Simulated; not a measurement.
# Ba_Sn in BaSnF6 (R-3), charge 0

Wanted: the geometry of Ba_Sn at charge 0 in BaSnF6 (R-3), and the states that it brings. We take a cell of 64 host atoms with 1 Sn taken out and 1 Ba put in.

Main program and level: unnamed code; plane-wave PAW DFT, PBEsol; relaxation and single points of a defect supercell.

**1. Starting point**

The cell holds 64 atoms: 9 Ba, 7 Sn and 48 F. Its edges and angles: a = 9.874 Å, b = 9.874 Å, c = 9.874 Å, α = 97.5°, β = 97.5°, γ = 97.5°. It derives from BaSnF6 (space group R-3). Nearest the centre at fractional (0.750, 0.750, 0.750): Ba58 at 0.00 Å, F64 at 1.98 Å, F59 at 1.98 Å, F63 at 1.98 Å, F62 at 1.98 Å, F60 at 1.98 Å, F61 at 1.98 Å, F29 at 3.65 Å.

Screening for the image-charge correction: ε∞ = (2.44, 2.44, 2.55), ε0 = (10.54, 10.54, 10.08), computed on the host (DFPT, PBEsol).

The cell's shortest repeat is 9.9 Å.

**2. Relaxing the atoms, PBEsol**

Random displacements of about 0.08 Å break the site symmetry at the start, so that the relaxation can reach a distorted minimum if there is one. Forces are taken at the zone centre alone.

File q0.relax/input.yaml:

```yaml
crystal:
  lattice:
    - [7.42103056, 4.28453396, 4.90544125]
    - [-7.42103056, 4.28453396, 4.90544125]
    - [0.0, -8.56906801, 4.90544116]
  atoms:
    - { symbol: Ba, position: [0.0, 0.0, 0.0] }
    - { symbol: Sn, position: [0.25, 0.25, 0.25] }
    - { symbol: F, position: [0.1293101, 0.08510927, 0.28427489] }
    - { symbol: F, position: [0.28427489, 0.1293101, 0.08510927] }
    - { symbol: F, position: [0.41489073, 0.21572511, 0.3706899] }
    - { symbol: F, position: [0.21572511, 0.3706899, 0.41489073] }
    - { symbol: F, position: [0.3706899, 0.41489073, 0.21572511] }
    - { symbol: F, position: [0.08510927, 0.28427489, 0.1293101] }
    - { symbol: Ba, position: [0.0, 0.0, 0.5] }
    - { symbol: Sn, position: [0.25, 0.25, 0.75] }
    - { symbol: F, position: [0.1293101, 0.08510927, 0.78427489] }
    - { symbol: F, position: [0.28427489, 0.1293101, 0.58510927] }
    - { symbol: F, position: [0.41489073, 0.21572511, 0.8706899] }
    - { symbol: F, position: [0.21572511, 0.3706899, 0.91489073] }
    - { symbol: F, position: [0.3706899, 0.41489073, 0.71572511] }
    - { symbol: F, position: [0.08510927, 0.28427489, 0.6293101] }
    - { symbol: Ba, position: [0.0, 0.5, 0.0] }
    - { symbol: Sn, position: [0.25, 0.75, 0.25] }
    - { symbol: F, position: [0.1293101, 0.58510927, 0.28427489] }
    - { symbol: F, position: [0.28427489, 0.6293101, 0.08510927] }
    - { symbol: F, position: [0.41489073, 0.71572511, 0.3706899] }
    - { symbol: F, position: [0.21572511, 0.8706899, 0.41489073] }
    - { symbol: F, position: [0.3706899, 0.91489073, 0.21572511] }
    - { symbol: F, position: [0.08510927, 0.78427489, 0.1293101] }
    - { symbol: Ba, position: [0.0, 0.5, 0.5] }
    - { symbol: Sn, position: [0.25, 0.75, 0.75] }
    - { symbol: F, position: [0.1293101, 0.58510927, 0.78427489] }
    - { symbol: F, position: [0.28427489, 0.6293101, 0.58510927] }
    - { symbol: F, position: [0.41489073, 0.71572511, 0.8706899] }
    - { symbol: F, position: [0.21572511, 0.8706899, 0.91489073] }
    - { symbol: F, position: [0.3706899, 0.91489073, 0.71572511] }
    - { symbol: F, position: [0.08510927, 0.78427489, 0.6293101] }
    - { symbol: Ba, position: [0.5, 0.0, 0.0] }
    - { symbol: Sn, position: [0.75, 0.25, 0.25] }
    - { symbol: F, position: [0.6293101, 0.08510927, 0.28427489] }
    - { symbol: F, position: [0.78427489, 0.1293101, 0.08510927] }
    - { symbol: F, position: [0.91489073, 0.21572511, 0.3706899] }
    - { symbol: F, position: [0.71572511, 0.3706899, 0.41489073] }
    - { symbol: F, position: [0.8706899, 0.41489073, 0.21572511] }
    - { symbol: F, position: [0.58510927, 0.28427489, 0.1293101] }
    - { symbol: Ba, position: [0.5, 0.0, 0.5] }
    - { symbol: Sn, position: [0.75, 0.25, 0.75] }
    - { symbol: F, position: [0.6293101, 0.08510927, 0.78427489] }
    - { symbol: F, position: [0.78427489, 0.1293101, 0.58510927] }
    - { symbol: F, position: [0.91489073, 0.21572511, 0.8706899] }
    - { symbol: F, position: [0.71572511, 0.3706899, 0.91489073] }
    - { symbol: F, position: [0.8706899, 0.41489073, 0.71572511] }
    - { symbol: F, position: [0.58510927, 0.28427489, 0.6293101] }
    - { symbol: Ba, position: [0.5, 0.5, 0.0] }
    - { symbol: Sn, position: [0.75, 0.75, 0.25] }
    - { symbol: F, position: [0.6293101, 0.58510927, 0.28427489] }
    - { symbol: F, position: [0.78427489, 0.6293101, 0.08510927] }
    - { symbol: F, position: [0.91489073, 0.71572511, 0.3706899] }
    - { symbol: F, position: [0.71572511, 0.8706899, 0.41489073] }
    - { symbol: F, position: [0.8706899, 0.91489073, 0.21572511] }
    - { symbol: F, position: [0.58510927, 0.78427489, 0.1293101] }
    - { symbol: Ba, position: [0.5, 0.5, 0.5] }
    - { symbol: Ba, position: [0.75, 0.75, 0.75] }
    - { symbol: F, position: [0.6293101, 0.58510927, 0.78427489] }
    - { symbol: F, position: [0.78427489, 0.6293101, 0.58510927] }
    - { symbol: F, position: [0.91489073, 0.71572511, 0.8706899] }
    - { symbol: F, position: [0.71572511, 0.8706899, 0.91489073] }
    - { symbol: F, position: [0.8706899, 0.91489073, 0.71572511] }
    - { symbol: F, position: [0.58510927, 0.78427489, 0.6293101] }
  host:
    repeats: [2, 2, 2]
    atoms:
      - { symbol: Ba, position: [0.0, 0.0, 0.0] }
      - { symbol: Sn, position: [0.5, 0.5, 0.5] }
      # ... 6 more atoms of the perfect host
basis:
  ecutwfc: 420
  xc_grid: 2
hamiltonian:
  xc: pbesol
kpoints:
  mp_grid: { grid: [1, 1, 1] }
scf:
  occupations: { method: fixed }
  max_iter: 100
output:
  forces: true
  charged_corrections:
    epsilon: [2.44, 2.44, 2.55]
    static_epsilon: [10.54, 10.54, 10.08]
    defect_position: [0.75, 0.75, 0.75]
relax:
  f_tol: 0.02
  max_steps: 80
  random_displacement: { amplitude: 0.08, seed: 2472 }
checkpoint:
  write: "../q0.relax.run"
  compress: false
  write_wavefunctions: true
  write_every: 100000
```

Run with:

```sh
$ dft run input.yaml --threads 4 --pin off --max-ram 6594MiB --backend cpu --events-out ev --progress --plain --runs-dir out
```

Numbers of over 12 decimals in the logs are rounded to 6 here.

What it wrote:

```text
[... repeated set-up lines and file paths are left out, and long positions are rounded to six places ...]
Engine: dft, aarch64-unknown-linux-gnu
Pseudopotentials: kind: paw
Pseudopotential: Ba, paw, valence charge 10, recommended cutoff 420 eV (normal), Ba.paw
Pseudopotential: Sn, paw, valence charge 14, recommended cutoff 420 eV (normal), Sn.paw
Pseudopotential: F, paw, valence charge 7, recommended cutoff 420 eV (normal), F.paw
Functional definition: PBEsol
  exchange = pbesol_x
  correlation = pbesol_c
Crystal: 64 atoms, lattice volume = 935.830 Å³
Basis set: ecut = 420 eV, 18341 PW (Γ), exchange–correlation on 144×144×144 points (8 copies of the dense FFT grid, shifted against one another)
Bands: 326, of which v1, the nominal top of the filled ones, is band 262 counted from 1 (261 counted from 0)
Symmetry: 1 space group operations
k-points: 1
Non-local potential: Ba, projectors of the file, l = 0: 3, l = 1: 2, l = 2: 2, l = 3: 2
Non-local potential: Sn, projectors of the file, l = 0: 2, l = 1: 2, l = 2: 2, l = 3: 2
Non-local potential: F, projectors of the file, l = 0: 2, l = 1: 2, l = 2: 1
PAW form: soft (Blöchl's): semilocal exchange-correlation on the pseudo side does not see the compensation charge
PAW frozen core: Ba, regenerated for the run's functional, and the local potential with it (the file was generated under x = pbe(κ = 0.804, μ = 0.219515), c = pbe(β = 0.066725))
PAW frozen core: Sn, regenerated for the run's functional, and the local potential with it (the file was generated under x = pbe(κ = 0.804, μ = 0.219515), c = pbe(β = 0.066725))
PAW frozen core: F, regenerated for the run's functional, and the local potential with it (the file was generated under x = pbe(κ = 0.804, μ = 0.219515), c = pbe(β = 0.066725))
PAW one-centre angular grid: Ba, 194 points (default); XC on 64 Gauss nodes
PAW one-centre angular grid: Sn, 590 points (default); XC on 64 Gauss nodes
PAW one-centre angular grid: F, 110 points (default); XC on 64 Gauss nodes
Initial density: superposition of atomic densities (neutral atoms: chi_scale 0, normalization atom), corrected by the library's trained network
Initial wavefunctions: pseudopotential atomic-orbital guess
Functional: x = pbesol(κ = 0.804, μ = 0.123457), c = pbesol(β = 0.046)
SCF iter   1: F=—  HF=-132887.334097 eV  |F-HF|=—  |Δ(HF+E_count)|=         —  Δρ=1.82e-2  dr2=1.75e0  ethr=1.77e-3  ⟨swp⟩=5.0  Hψ=1096  notcnv=0  defer=62
preconditioner: auto → Resta (q_TF=auto, 2.477 Å⁻¹)  ε∞=3.3  [insulator: Δε(μ)=0.418 eV  Ē_g=18.350 eV  n_scr=224 (ndim 8)  ℏωp=27.8 eV  f_vac=0.062  ε∞_Penn≈3.3]
SCF iter   2: F=—  HF=-132886.885664 eV  |F-HF|=—  |Δ(HF+E_count)|=   4.48e-1  Δρ=1.31e-2  dr2=1.10e0  ethr=3.35e-4  ⟨swp⟩=3.0  Hψ=615  notcnv=0  defer=62
SCF iter   3: F=—  HF=-132887.201695 eV  |F-HF|=—  |Δ(HF+E_count)|=   3.16e-1  Δρ=2.28e-2  dr2=3.56e0  ethr=2.10e-4  ⟨swp⟩=3.0  Hψ=535  notcnv=0  defer=62  recentre
SCF iter   4: F=—  HF=-132886.854655 eV  |F-HF|=—  |Δ(HF+E_count)|=   3.47e-1  Δρ=9.84e-3  dr2=6.54e-1  ethr=2.10e-4  ⟨swp⟩=3.0  Hψ=561  notcnv=0  defer=57
SCF iter   5: F=—  HF=-132886.803809 eV  |F-HF|=—  |Δ(HF+E_count)|=   5.08e-2  Δρ=6.64e-3  dr2=2.84e-1  ethr=1.25e-4  ⟨swp⟩=2.0  Hψ=273  notcnv=0  defer=56
SCF iter   6: F=—  HF=-132886.814700 eV  |F-HF|=—  |Δ(HF+E_count)|=   1.09e-2  Δρ=1.44e-2  dr2=1.39e0  ethr=5.42e-5  ⟨swp⟩=3.0  Hψ=534  notcnv=0  defer=56  recentre
SCF iter   7: F=—  HF=-132886.772479 eV  |F-HF|=—  |Δ(HF+E_count)|=   4.22e-2  Δρ=7.06e-3  dr2=3.24e-1  ethr=5.42e-5  ⟨swp⟩=3.0  Hψ=534  notcnv=0  defer=56
SCF iter   8: F=—  HF=-132886.771696 eV  |F-HF|=—  |Δ(HF+E_count)|=   7.83e-4  Δρ=6.61e-3  dr2=2.83e-1  ethr=5.42e-5  ⟨swp⟩=2.0  Hψ=271  notcnv=0  defer=56
SCF iter   9: F=—  HF=-132886.770302 eV  |F-HF|=—  |Δ(HF+E_count)|=   1.39e-3  Δρ=5.11e-3  dr2=1.73e-1  ethr=5.41e-5  ⟨swp⟩=1.0  Hψ=350  notcnv=0  defer=56
SCF iter  10: F=—  HF=-132886.767898 eV  |F-HF|=—  |Δ(HF+E_count)|=   2.40e-3  Δρ=9.41e-4  dr2=5.79e-3  ethr=3.30e-5  ⟨swp⟩=1.0  Hψ=270  notcnv=0  defer=56
SCF iter  11: F=—  HF=-132886.768798 eV  |F-HF|=—  |Δ(HF+E_count)|=   9.00e-4  Δρ=1.89e-3  dr2=2.31e-2  ethr=1.10e-6  ⟨swp⟩=2.0  Hψ=273  notcnv=0  defer=56
SCF iter  12: F=—  HF=-132886.768508 eV  |F-HF|=—  |Δ(HF+E_count)|=   2.90e-4  Δρ=1.02e-3  dr2=6.91e-3  ethr=1.10e-6  ⟨swp⟩=1.0  Hψ=270  notcnv=0  defer=56
SCF iter  13: F=—  HF=-132886.768410 eV  |F-HF|=—  |Δ(HF+E_count)|=   9.77e-5  Δρ=2.64e-4  dr2=4.47e-4  ethr=1.10e-6  ⟨swp⟩=1.0  Hψ=270  notcnv=0  defer=56
SCF iter  14: F=—  HF=-132886.768354 eV  |F-HF|=—  |Δ(HF+E_count)|=   5.65e-5  Δρ=3.71e-4  dr2=9.01e-4  ethr=8.52e-8  ⟨swp⟩=2.0  Hψ=532  notcnv=0  defer=56
SCF iter  15: F=—  HF=-132886.768334 eV  |F-HF|=—  |Δ(HF+E_count)|=   2.02e-5  Δρ=1.78e-4  dr2=2.11e-4  ethr=8.52e-8  ⟨swp⟩=2.0  Hψ=532  notcnv=0  defer=56
SCF iter  16: F=-132886.768331 eV  HF=-132886.768332 eV  |F-HF|=1.73e-6  |Δ(HF+E_count)|=   1.29e-6  Δρ=2.07e-5  dr2=2.59e-6  ethr=1.91e-9  ⟨swp⟩=3.0  Hψ=1124  notcnv=0
SCF 1 converged in 16 iterations: F = -132886.768331 eV  dr2 = 2.59e-6
  greatest PAW one-centre occupation: 0.998 electrons in one spin orbital (limit 2), on the Sn atom at site 33 (counted from 0), in its partial waves of l = 2
relax step   1: F+E_penalty+E_count = -132886.76833068 eV  Δ(F+E_penalty+E_count) = +0.000e0 eV  max|allowed force component| = 6.400e0 eV/Å  Δτ_max = 0.0000 Å  (16 SCF iters, dr2 threshold 1.00e-5 eV, accepted)
[... the SCF cycles and remarks between the steps are left out from here to the last step ...]
relax step   2: F+E_penalty+E_count = -132891.33251702 eV  Δ(F+E_penalty+E_count) = -4.564e0 eV  max|allowed force component| = 2.151e0 eV/Å  Δτ_max = 0.1947 Å  (9 SCF iters, dr2 threshold 1.00e-4 eV, accepted)
relax step   3: F+E_penalty+E_count = -132892.58552408 eV  Δ(F+E_penalty+E_count) = -1.253e0 eV  max|allowed force component| = 6.873e-1 eV/Å  Δτ_max = 0.1947 Å  (11 SCF iters, dr2 threshold 1.00e-4 eV, accepted)
relax step   4: F+E_penalty+E_count = -132892.80384518 eV  Δ(F+E_penalty+E_count) = -2.183e-1 eV  max|allowed force component| = 2.703e-1 eV/Å  Δτ_max = 0.1669 Å  (11 SCF iters, dr2 threshold 4.82e-5 eV, accepted)
relax step   5: F+E_penalty+E_count = -132892.84374137 eV  Δ(F+E_penalty+E_count) = -3.990e-2 eV  max|allowed force component| = 1.480e-2 eV/Å  Δτ_max = 0.0406 Å  (10 SCF iters, dr2 threshold 7.46e-6 eV, accepted)
iter 1 solved again at ethr=9.09e-10 eV; its pass at ethr=3.10e-3 eV (dr2=4.76e-6 eV) is discarded
SCF iter   1: F=—  HF=-132892.843592 eV  |F-HF|=—  |Δ(HF+E_count)|=         —  Δρ=2.63e-5  dr2=4.77e-6  ethr=9.09e-10  ⟨swp⟩=1.0  Hψ=805  notcnv=0  defer=56
SCF iter   2: F=—  HF=-132892.843747 eV  |F-HF|=—  |Δ(HF+E_count)|=   1.55e-4  Δρ=7.42e-5  dr2=4.48e-5  ethr=9.09e-10  ⟨swp⟩=2.0  Hψ=481  notcnv=0  defer=56
SCF iter   3: F=—  HF=-132892.843745 eV  |F-HF|=—  |Δ(HF+E_count)|=   2.52e-6  Δρ=1.80e-5  dr2=2.52e-6  ethr=9.09e-10  ⟨swp⟩=2.0  Hψ=481  notcnv=0  defer=56
SCF iter   4: F=—  HF=-132892.843745 eV  |F-HF|=—  |Δ(HF+E_count)|=   2.99e-7  Δρ=1.15e-5  dr2=1.06e-6  ethr=4.80e-10  ⟨swp⟩=2.0  Hψ=479  notcnv=0  defer=56
SCF iter   5: F=-132892.843745 eV  HF=-132892.843745 eV  |F-HF|=4.57e-9  |Δ(HF+E_count)|=   1.90e-8  Δρ=2.02e-6  dr2=3.70e-8  ethr=1.91e-11  ⟨swp⟩=3.0  Hψ=1074  notcnv=0
SCF 6 converged in 5 iterations: F = -132892.843745 eV  dr2 = 3.70e-8
relax step   6: F+E_penalty+E_count = -132892.84374486 eV  Δ(F+E_penalty+E_count) = -3.493e-6 eV  max|allowed force component| = 1.482e-2 eV/Å  Δτ_max = 0.0000 Å  (5 SCF iters, accepted)
NSCF: frozen V_eff on 1 k-points
the band table was solved once a step of the walk had ended and its energy, with any forces and stress, was formed, with the checks that follow a solve (1479 applications of the Hamiltonian). They found nothing against the state; [...]
SCF converged after 5 iterations
Free energy (F): -132892.843745 eV
Harris-Foulkes:  -132892.843745 eV  (|F-HF|=4.57e-9)
Internal energy: -132892.843745 eV  (E = F + TS)
E sigma→0 (E₀):  -132892.843745 eV
Fermi energy:    3.557549 eV
--- Per-component energies (eV) ---
  E_band       = -2651.207420
  E_kinetic    = 12733.622667
  E_local      = -39197.916806  (includes V_loc(G=0)·N_el)
  E_nonlocal   = 3877.060400
  E_hartree    = 16394.379165
  E_xc         = -7905.357005
  E_vxc        = -6740.159134  (∫ρ·V_xc dr)
  E_paw        = -84103.717410  (= ΣΔE_a)
  E_vpaw       = -6112.670799  (= ΣTr[D̂ρ^β])
  E_aug_tail   = 0.097069  (compensation charges beyond the density's cutoff)
  E_ewald      = -34696.405847
  E_core_change = 5.394023  (= ΣΔE_core)
  E_smearing   = -0.000000  (= −TS)
  E_closure    = -0.000000  (closes the sum)
  Σ components = -132892.843745   (vs F -132892.843745, Δ=0.00e0)
--- Forces (eV/Å), atoms counted from 1 ---
  atom   1  Ba    -0.00441173     0.00064351     0.01458357
  atom   2  Sn    -0.00293955     0.00313055     0.00502060
  [... 40 atoms left out ...]
  atom  43  F     -0.00247490     0.00039603    -0.00018446
  [... 3 atoms left out ...]
  atom  47  F      0.00803459    -0.00111941     0.00302077
  [... 6 atoms left out ...]
  atom  54  F     -0.00083294     0.00648687     0.00309782
  [... 3 atoms left out ...]
  atom  58  Ba     0.00501209     0.00587567     0.00044729
  atom  59  F      0.00568787     0.00412229     0.01026464
  atom  60  F     -0.01202232    -0.00000039     0.01393499
  atom  61  F     -0.00281908     0.00538610    -0.01344200
  atom  62  F      0.00612440    -0.00261126    -0.01482086
  atom  63  F     -0.00769715    -0.00389281    -0.00708738
  atom  64  F      0.00146439    -0.00243194     0.01277997
  max |Σ_I F_I| component: 1.15e-4 eV/Å
--- Band table (eV) ---
  k-point 0: bands = ["-19.6461", "-19.5589", "-19.5580", "-19.5338", [... 318 left out ...] "14.7991", "14.7998", "14.8911", "15.2287"]
--- Relaxed structure (6 steps of the walk, 6 accepted, 0 SCFs on fresh bases) ---
  F+E_penalty+E_count = -132892.84374486 eV   max|allowed force component| = 1.482e-2 eV/Å
  atoms:
    - { symbol: Ba, position: [0.007293, 0.005768, 0.006580] }
    - { symbol: Sn, position: [0.250258, 0.248866, 0.250276] }
    [... 40 atoms left out ...]
    - { symbol: F, position: [0.636293, 0.078328, 0.784670] }
    [... 3 atoms left out ...]
    - { symbol: F, position: [0.863789, 0.419943, 0.715732] }
    [... 6 atoms left out ...]
    - { symbol: F, position: [0.715256, 0.862731, 0.420806] }
    [... 3 atoms left out ...]
    - { symbol: Ba, position: [0.749421, 0.748762, 0.751183] }
    - { symbol: F, position: [0.605471, 0.548144, 0.759463] }
    - { symbol: F, position: [0.759937, 0.604958, 0.550124] }
    - { symbol: F, position: [0.950650, 0.739641, 0.894547] }
    - { symbol: F, position: [0.741277, 0.894041, 0.951237] }
    - { symbol: F, position: [0.894047, 0.948929, 0.740414] }
    - { symbol: F, position: [0.549416, 0.757998, 0.606160] }
```

Wall time 55 s (4 threads of Arm Neoverse V2, shared host); peak memory 1.3 GiB.

Step by step:

```csv
step,energy less that of the first step (eV),largest force component (eV/Å)
1,0.0000,6.3997
2,-4.5642,2.1508
3,-5.8172,0.6873
4,-6.0355,0.2703
5,-6.0754,0.0148
6,-6.0754,0.0148
```

The atoms that moved most (Å, from the sites as typed, ahead of the random displacement, the mean shift of all atoms taken out):

```csv
atom,dx,dy,dz,length
F62,0.008,-0.096,0.421,0.432
F59,0.089,-0.042,-0.417,0.429
F64,-0.079,-0.062,-0.415,0.427
F61,0.079,0.057,0.412,0.424
F60,-0.009,0.097,-0.408,0.419
F63,-0.088,0.040,0.405,0.417
F30,0.085,0.007,0.080,0.117
F51,0.039,0.077,-0.078,0.116
```

The largest force component ends at 0.0148 eV/Å, within the tolerance of 0.02 eV/Å. The energy fell by 6.08 eV, counted from the randomly displaced start.

Neighbours of Ba58 at the end:

```csv
atom,distance (Å)
F59,2.300
F62,2.303
F64,2.303
F61,2.304
F63,2.306
F60,2.308
F29,3.552
F52,3.553
F47,3.563
F43,3.565
F54,3.576
F32,3.577
```

(Continued in part 2 of 2.)

[Logs are printed without paths, hosts, clocks, repeated set-up lines and the standing remarks that a program may print on its own settings, such as how far it seeks lower states.]

[Hosts, paths, dates, database ids (printed as entryN), source tags and the programs' standing remarks are cut or masked in the printed files.]

[A defect's name tells the site on which it was built; relaxed atoms can leave that site.]

[For some hosts the program warned that the k-mesh of the response run may be too coarse for force constants and the static dielectric constant; such warnings are not shown here.]
